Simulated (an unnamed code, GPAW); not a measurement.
# Cost against accuracy in the optics of Mn2ZnAsP (model structure)

How far do the settings move the optical read-outs of Mn2ZnAsP (model structure)? The structure is a model built here, which may or may not match a known phase. It was built so: 1 of the 2 As atoms of the cell replaced by P in the P-3m1 structure of Mn2ZnAs2. The cell is first relaxed with the unnamed code.

Method: DFT, LDA, plane-wave PAW (GPAW data sets), scalar-relativistic, RPA, optical limit, in GPAW 26.7.0.

### Step 1. Starting point

Symmetry: P3m1, No. 156, trigonal system. The conventional cell has a = 4.030 Å, b = 4.030 Å, c = 6.461 Å, α = 90.00°, β = 90.00°, γ = 120.00°. As has 4 Mn at 2.49 to 2.57 Å and 3 Zn at 2.77 Å nearest. Nearest to Zn lie 3 P at 2.77 Å and 3 As at 2.77 Å. Mn has 3 As at 2.49 Å and 1 P at 2.57 Å nearest. Nearest to Mn lie 3 P at 2.49 Å and 1 As at 2.57 Å. Nearest to P lie 4 Mn at 2.49 to 2.57 Å and 3 Zn at 2.77 Å. 1 of the 2 As atoms of the cell replaced by P in the P-3m1 structure of Mn2ZnAs2. Farther neighbours are not listed.

### Step 2. Relaxation

The structure was built or cut out here, so it is relaxed before any spectrum is computed.

This step: DFT, LDA, plane-wave PAW, default files, scalar-relativistic, relaxation (unnamed code).

input.yaml

```yaml
crystal:
  lattice:
    - [4.02961254, 0.0, 0.0]
    - [-2.01480627, 3.48974683, 0.0]
    - [0.0, 0.0, 6.46074984]
  atoms:
    - { symbol: As, position: [0.33333333, 0.66666667, 0.76793] }
    - { symbol: Zn, position: [0.0, 0.0, 0.0] }
    - { symbol: Mn, position: [0.66666667, 0.33333333, 0.63056], spin: 4.0 }
    - { symbol: Mn, position: [0.33333333, 0.66666667, 0.36944], spin: 4.0 }
    - { symbol: P, position: [0.66666667, 0.33333333, 0.23207] }
magnetization:
  spin_polarized: true
kpoints:
  mp_grid: { grid: [7, 7, 4] }
scf:
  occupations: { method: fermi_dirac, width: 0.05 }
hamiltonian:
  xc: lda
output:
  forces: true
  stress: true
relax:
  f_tol: 0.02
  max_steps: 50
  cell: {}
```

On the command line:

```console
$ dft run input.yaml --threads 1 --pin off --max-ram 4096MiB --backend cpu --events-out ev --progress --plain --runs-dir out
```

Numbers of over 12 decimals in the logs are rounded to 6 here.

Output:

```text
Engine: dft, aarch64-unknown-linux-gnu
Pseudopotentials: kind: paw
Pseudopotential: As, paw, valence charge 15, recommended cutoff 420 eV (normal), As.paw
Pseudopotential: Zn, paw, valence charge 12, recommended cutoff 420 eV (normal), Zn.paw
Pseudopotential: Mn, paw, valence charge 15, recommended cutoff 420 eV (normal), Mn.paw
[...]
- [-1.859389, 3.220556, 4.3066345497461654e-17]
    - [-1.3809808357626393e-16, 0, 5.881888]
  atoms:
    - { symbol: As, position: [0.333333, 0.666667, 0.742502] }
    - { symbol: Zn, position: [7.995127851693212e-18, 0, 0.038898] }
    - { symbol: Mn, position: [0.666667, 0.333333, 0.621018] }
    - { symbol: Mn, position: [0.333333, 0.666667, 0.338391] }
    - { symbol: P, position: [0.666667, 0.333333, 0.259191] }
[key lines of the parts left out:]
SCF converged after 30 iterations
Magnetization: -1.9775 μB (30.0113 up, 31.9887 down)
Free energy (F): -16428.610664 eV
Fermi energy:    13.676599 eV
P = ⅓ Tr σ = 0.0062 GPa (0.062 kbar)
```

Elapsed: 6.6 min, on 1 thread of Arm Neoverse V2, shared host; peak memory 0.53 GiB.

The steps of the relaxation:

```
step  energy less that of the first step (eV)  largest force component (eV/Å)  pressure (GPa)  volume (Å³)
   1                                   0.0000                          1.3781          -12.06        90.85
   2                                  -0.8472                          1.3825           -7.42        79.83
   3                                  -0.9192                          4.5705            1.85        71.75
   4                                  -1.3835                          0.7346           -0.77        71.37
   5                                  -1.4309                          0.4614           -0.07        70.80
   6                                  -1.4800                          0.5920            1.04        70.33
   7                                  -1.5031                          0.1057           -0.83        70.97
   8                                  -1.5049                          0.0397            0.57        70.22
   9                                  -1.5055                          0.0155            0.04        70.46
  10                                  -1.5056                          0.0112            0.03        70.44
 11*                                  -1.5021                          0.0110            0.01        70.44
```

Relaxation steps marked * repeat the geometry before them on a plane-wave basis chosen anew for their cell, so energy and pressure can jump there.

The run keeps the 6 symmetry operations that it works with, so distortions that break them were not tested.

```
conventional cell, symmetrised  before  after   change
                         a (Å)   4.030  3.719   -7.7 %
                         b (Å)   4.030  3.719   -7.7 %
                         c (Å)   6.461  5.882   -9.0 %
              volume (Å³/atom)   18.17  14.09  -22.5 %
```

The atoms that moved most (Å, as changes of fractional coordinates times the final cell):

```
atom     dx     dy      dz  length
 Zn2  0.000  0.000   0.229   0.229
 Mn4  0.000  0.000  -0.183   0.183
  P5  0.000  0.000   0.160   0.160
 As1  0.000  0.000  -0.150   0.150
 Mn3  0.000  0.000  -0.056   0.056
```

Final coordinates:

```
As Zn Mn P
1.0
     3.71878    0.00000    0.00000
    -1.85939    3.22056    0.00000
     0.00000    0.00000    5.88189
As Zn Mn P
1 1 2 1
Direct
  0.33333 0.66667 0.74250
  0.00000 0.00000 0.03890
  0.66667 0.33333 0.62102
  0.33333 0.66667 0.33839
  0.66667 0.33333 0.25919
```

The relaxation ends with a largest force component of 0.011 eV/Å and a pressure of 0.01 GPa.

### Step 3. Ground state

The self-consistent density comes first; it also tells whether there is a gap, which decides the occupations and the need for a Drude term.

This step: DFT, LDA, plane-wave PAW (GPAW data sets), scalar-relativistic, ground state (GPAW 26.7.0).

gs.py

```python
from ase import Atoms
from ase.dft.bandgap import bandgap
from gpaw import GPAW, PW, FermiDirac

atoms = Atoms(['As', 'Zn', 'Mn', 'Mn', 'P'],
              cell=[[3.71877734, 0.00000000, 0.00000000],
                    [-1.85938867, 3.22055564, 0.00000000],
                    [0.00000000, 0.00000000, 5.88188844]],
              scaled_positions=[[0.33333333, 0.66666667, 0.74250218],
                                [0.00000000, 0.00000000, 0.03889790],
                                [0.66666667, 0.33333333, 0.62101802],
                                [0.33333333, 0.66666667, 0.33839116],
                                [0.66666667, 0.33333333, 0.25919074]],
              pbc=[True, True, True])
atoms.set_initial_magnetic_moments([0.0, 0.0, 4.0, 4.0, 0.0])
atoms.calc = GPAW(mode=PW(400), xc='LDA', kpts={'size': (7, 7, 4), 'gamma': True},
                  occupations=FermiDirac(0.05), maxiter=150, txt='gs.txt')
print('energy (eV)', atoms.get_potential_energy())
print('Fermi level (eV)', atoms.calc.get_fermi_level())
print('valence electrons', atoms.calc.get_number_of_electrons())
print('gap (eV)', bandgap(atoms.calc, output=None)[0])
print('direct gap (eV)', bandgap(atoms.calc, direct=True, output=None)[0])
print('moments', atoms.get_magnetic_moments().round(3).tolist())
atoms.calc.write('gs.gpw')
```

On the command line:

```console
$ OMP_NUM_THREADS=1 python gs.py
```

Output:

```text
__  _  _
 | _ |_)|_||  |
 |__||  | ||/\| - 26.7.0

Versions:
  Python: 3.12.14
  ASE:    3.29.0
  Numpy:  2.5.5
  Scipy:  1.18.1
  Libxc:  7.0.0

Input parameters:
  mode=PW(ecut=400.0),
  kpts=MonkhorstPack(size=(7, 7, 4), gamma=True),
  maxiter=150,
  occupations=Occupations(name='fermi-dirac', width=0.05, fixmagmom=False),
  xc=XC(name='LDA')

Diagonalizing LCAO Hamiltonian
Converting LCAO to pw mode

        As
[...]
|         31 |        11.727 |     0.000 |        11.902 |     0.000 |
|        ... |               |           |               |           |
|         39 |        19.900 |     0.000 |        18.967 |     0.000 |

No gap
No difference between direct/indirect transitions

--- standard output ---
energy (eV) -35.148148
Fermi level (eV) 8.405933
valence electrons 52.0
gap (eV) 0.0
direct gap (eV) 0.0
moments [-0.041, -0.011, 1.057, 0.824, -0.035]
[key lines of the parts left out:]
Converged in 19 steps
Free energy:     -35.166699
dipole moment: (-3.865327, -5.986796, -8.420419)  # |e|*Ang
```

This step gave:

- energy: -35.15 eV
- Fermi energy: 8.406 eV
- electrons: 52
- site moments: -0.041, -0.011, 1.057, 0.824, -0.035 μB

There are states at the Fermi level within the smearing, so the occupations stay smeared and the carriers get a Drude term.

### Step 4. Bands for the response

At the fixed density, many empty bands are solved on the mesh of the response, since the spectrum sums over them.

This step: DFT, LDA, plane-wave PAW (GPAW data sets), scalar-relativistic, bands at fixed density (GPAW 26.7.0).

nscf.py

```python
from ase.dft.bandgap import bandgap
from gpaw import GPAW, FermiDirac

calc = GPAW('gs.gpw').fixed_density(kpts={'size': (12, 12, 6), 'gamma': True}, nbands=56, convergence={'bands': 50},
                                    occupations=FermiDirac(0.05), txt='nscf.txt')
print('gap (eV)', bandgap(calc, output=None)[0])
print('direct gap (eV)', bandgap(calc, direct=True, output=None)[0])
calc.write('full.gpw', mode='all')
```

On the command line:

```console
$ OMP_NUM_THREADS=1 python nscf.py
```

Output:

```text
Diagonalizing LCAO Hamiltonian
Converting LCAO to pw mode
convergence criteria:
- Maximum integral of absolute [eigenst]ate change: 4e-08 eV^2 / valence electron
maximum number of iterations: 150

SCF iterations
|iter     |      energy | eigst |  dens |  magmom |
|iter:   1||             | +2.25 |       |  +1.8836|
|iter:   2||             | +1.65 |       |  +1.8836|
|iter:   3||             | +0.98 |       |  +1.8836|
[...]
|iter:  12||             | -6.36 |       |  +1.8836|
|iter:  13||             | -7.07 |       |  +1.8836|
|iter:  14||             | -7.57c|       |  +1.8836|
SCF steps: 14
  __  _  _
 | _ |_)|_||  |
 |__||  | ||/\| - 26.7.0

Versions:
  Python: 3.12.14
  ASE:    3.29.0
  Numpy:  2.5.5
  Scipy:  1.18.1
  Libxc:  7.0.0

Input parameters:
  mode=PW(ecut=400.0),
  convergence={'bands': 50},
  gpts=array([18, 18, 28]),
  kpts=MonkhorstPack(size=(12, 12, 6), gamma=True),
  maxiter=150,
  nbands=56,
  occupations=Occupations(name='fermi-dirac', width=0.05, fixmagmom=False),
  parallel={},
  xc=XC(name='LDA')

--- standard output ---
gap (eV) 0.0
direct gap (eV) 0.0
```

### Step 5. Dielectric function, RPA

Local fields let the induced charge screen the field inside the cell, which as a rule lowers ε, most along directions where the density is uneven.

This step: DFT, LDA, plane-wave PAW (GPAW data sets), scalar-relativistic, RPA, optical limit (GPAW 26.7.0).

df.py

```python
from gpaw.response.df import DielectricFunction

df = DielectricFunction('full.gpw', frequencies={'type': 'nonlinear', 'domega0': 0.03, 'omega2': 8},
                        ecut=50,
                        eta=0.15,
                        nbands=50,
                        rate=0.1,
                        txt='df.txt')
for direction in ['x', 'z']:
    df.get_dielectric_function(xc='RPA', direction=direction, filename=f'df_{direction}.csv')
```

On the command line:

```console
$ OMP_NUM_THREADS=1 python df.py
```

Output:

```text
Using integrator: PointIntegrator
NonLinearFrequencyDescriptor(from 0.000 to 100.485 eV, 541 points)
Nonperiodic BCs:  [False False False]
Using integrator: PointIntegrator
NonLinearFrequencyDescriptor(from 0.000 to 100.485 eV, 541 points)
Nonperiodic BCs:  [False False False]
Using integrator: PointIntegrator

Calculating chi0 body with:
    Ground state adapter containing:
    Number of spins: 2
    Number of kpoints: 864
    Number of irreducible kpoints: 242
    Number of completely occupied states: 23
    Number of partially occupied states: 29

[...]
Integral kind: spectral function wings

Calculating drude chi0 with:
    Number of frequency points:541
    Plasma frequency decay rate: 0.1 eV

    Ground state adapter containing:
    Number of spins: 2
    Number of kpoints: 864
    Number of irreducible kpoints: 242
    Number of completely occupied states: 23
    Number of partially occupied states: 29

Symmetries of q_c:
    Direct symmetries (Uq -> q): 2
    Indirect symmetries (TUq -> q): 2
In total 4 allowed symmetries.

242 groups of equivalent kpoints. 71.990741% reduction.

Integral kind: intraband
Plasma frequency:
[[3.48-0.j 0.  +0.j 0.  +0.j]
 [0.  +0.j 3.48+0.j 0.01-0.j]
 [0.  +0.j 0.01-0.j 1.68-0.j]]
```

The Im ε has structure finer than the step of the table below, so its rows give means over 0.5 eV, whole bins alone (the curve runs from 0.305 to 15.0 eV). Peaks (eV: height): E ∥ z 1.52: 31.5.

Sum at mesh points, not converged in k. Table of Im ε by photon energy; means over each step:

```
photon energy (eV)  E ∥ x  E ∥ z
               1.0   34.1   24.9
               1.5   30.5   29.1
               2.0   23.0   17.8
               2.5   17.1   12.3
               3.0   13.3   12.9
               3.5   10.6   11.1
               4.0   8.88   9.59
               4.5   8.03   8.28
               5.0   7.83   8.08
               5.5   7.93   9.08
               6.0   7.42   8.95
               6.5   5.27   8.06
               7.0   4.12   6.60
               7.5   3.89   5.06
               8.0   4.92   4.96
               8.5   4.51   4.98
               9.0   4.18   4.46
               9.5   3.49   3.19
              10.0   3.07   2.38
              10.5   2.47   2.00
              11.0   2.16   1.69
              11.5   1.88   1.45
              12.0   1.71   1.31
              12.5   1.54   1.33
              13.0   1.43   1.32
              13.5   1.31   1.23
              14.0   1.15   1.07
              14.5   1.04  0.990
```

### Step 6. Local-field cutoff, 20 eV

Local fields come from the short-wavelength part of the response; the cutoff sets how many plane waves describe it.

df.py

```python
from gpaw.response.df import DielectricFunction

df = DielectricFunction('full.gpw', frequencies={'type': 'nonlinear', 'domega0': 0.03, 'omega2': 8},
                        ecut=20,
                        eta=0.15,
                        nbands=50,
                        rate=0.1,
                        txt='df.txt')
for direction in ['z']:
    df.get_dielectric_function(xc='RPA', direction=direction, filename=f'df_{direction}.csv')
```

On the command line:

```console
$ OMP_NUM_THREADS=1 python df.py
```

Output:

```text
Using integrator: PointIntegrator
NonLinearFrequencyDescriptor(from 0.000 to 100.485 eV, 541 points)
Nonperiodic BCs:  [False False False]
Using integrator: PointIntegrator
NonLinearFrequencyDescriptor(from 0.000 to 100.485 eV, 541 points)
Nonperiodic BCs:  [False False False]
Using integrator: PointIntegrator

Calculating chi0 body with:
    Ground state adapter containing:
    Number of spins: 2
    Number of kpoints: 864
    Number of irreducible kpoints: 242
    Number of completely occupied states: 23
    Number of partially occupied states: 29

[...]
Integral kind: spectral function wings

Calculating drude chi0 with:
    Number of frequency points:541
    Plasma frequency decay rate: 0.1 eV

    Ground state adapter containing:
    Number of spins: 2
    Number of kpoints: 864
    Number of irreducible kpoints: 242
    Number of completely occupied states: 23
    Number of partially occupied states: 29

Symmetries of q_c:
    Direct symmetries (Uq -> q): 2
    Indirect symmetries (TUq -> q): 2
In total 4 allowed symmetries.

242 groups of equivalent kpoints. 71.990741% reduction.

Integral kind: intraband
Plasma frequency:
[[3.48-0.j 0.  +0.j 0.  +0.j]
 [0.  +0.j 3.48+0.j 0.01-0.j]
 [0.  +0.j 0.01-0.j 1.68-0.j]]
```

The local-field cutoff is low, so local fields may not be converged.

The Im ε has structure finer than the step of the table below, so its rows give means over 0.5 eV, whole bins alone (the curve runs from 0.305 to 15.0 eV). Peaks (eV: height): base run 1.52: 31.5; local-field cutoff, 20 eV 1.52: 31.8.

The runs together. Table of Im ε by photon energy; means over each step:

```
photon energy (eV)  base run  local-field cutoff, 20 eV
               1.0      24.9                       25.0
               1.5      29.1                       29.3
               2.0      17.8                       17.9
               2.5      12.3                       12.4
               3.0      12.9                       13.0
               3.5      11.1                       11.2
               4.0      9.59                       9.59
               4.5      8.28                       8.28
               5.0      8.08                       8.13
               5.5      9.08                       9.15
               6.0      8.95                       9.00
               6.5      8.06                       8.07
               7.0      6.60                       6.58
               7.5      5.06                       5.08
               8.0      4.96                       4.98
               8.5      4.98                       4.96
               9.0      4.46                       4.39
               9.5      3.19                       3.14
              10.0      2.38                       2.35
              10.5      2.00                       2.01
              11.0      1.69                       1.72
              11.5      1.45                       1.47
              12.0      1.31                       1.33
              12.5      1.33                       1.35
              13.0      1.32                       1.34
              13.5      1.23                       1.23
              14.0      1.07                       1.07
              14.5     0.990                      0.989
```

(Continued in part 2 of 2.)

[Machine, clock and banner lines and Python warnings are left out of the logs.]

[Logs are printed without paths, hosts, clocks, repeated set-up lines and the standing remarks that a program may print on its own settings, such as how far it seeks lower states.]

[Hosts, paths, dates, database ids (printed as entryN), source tags and the programs' standing remarks are cut or masked in the printed files.]
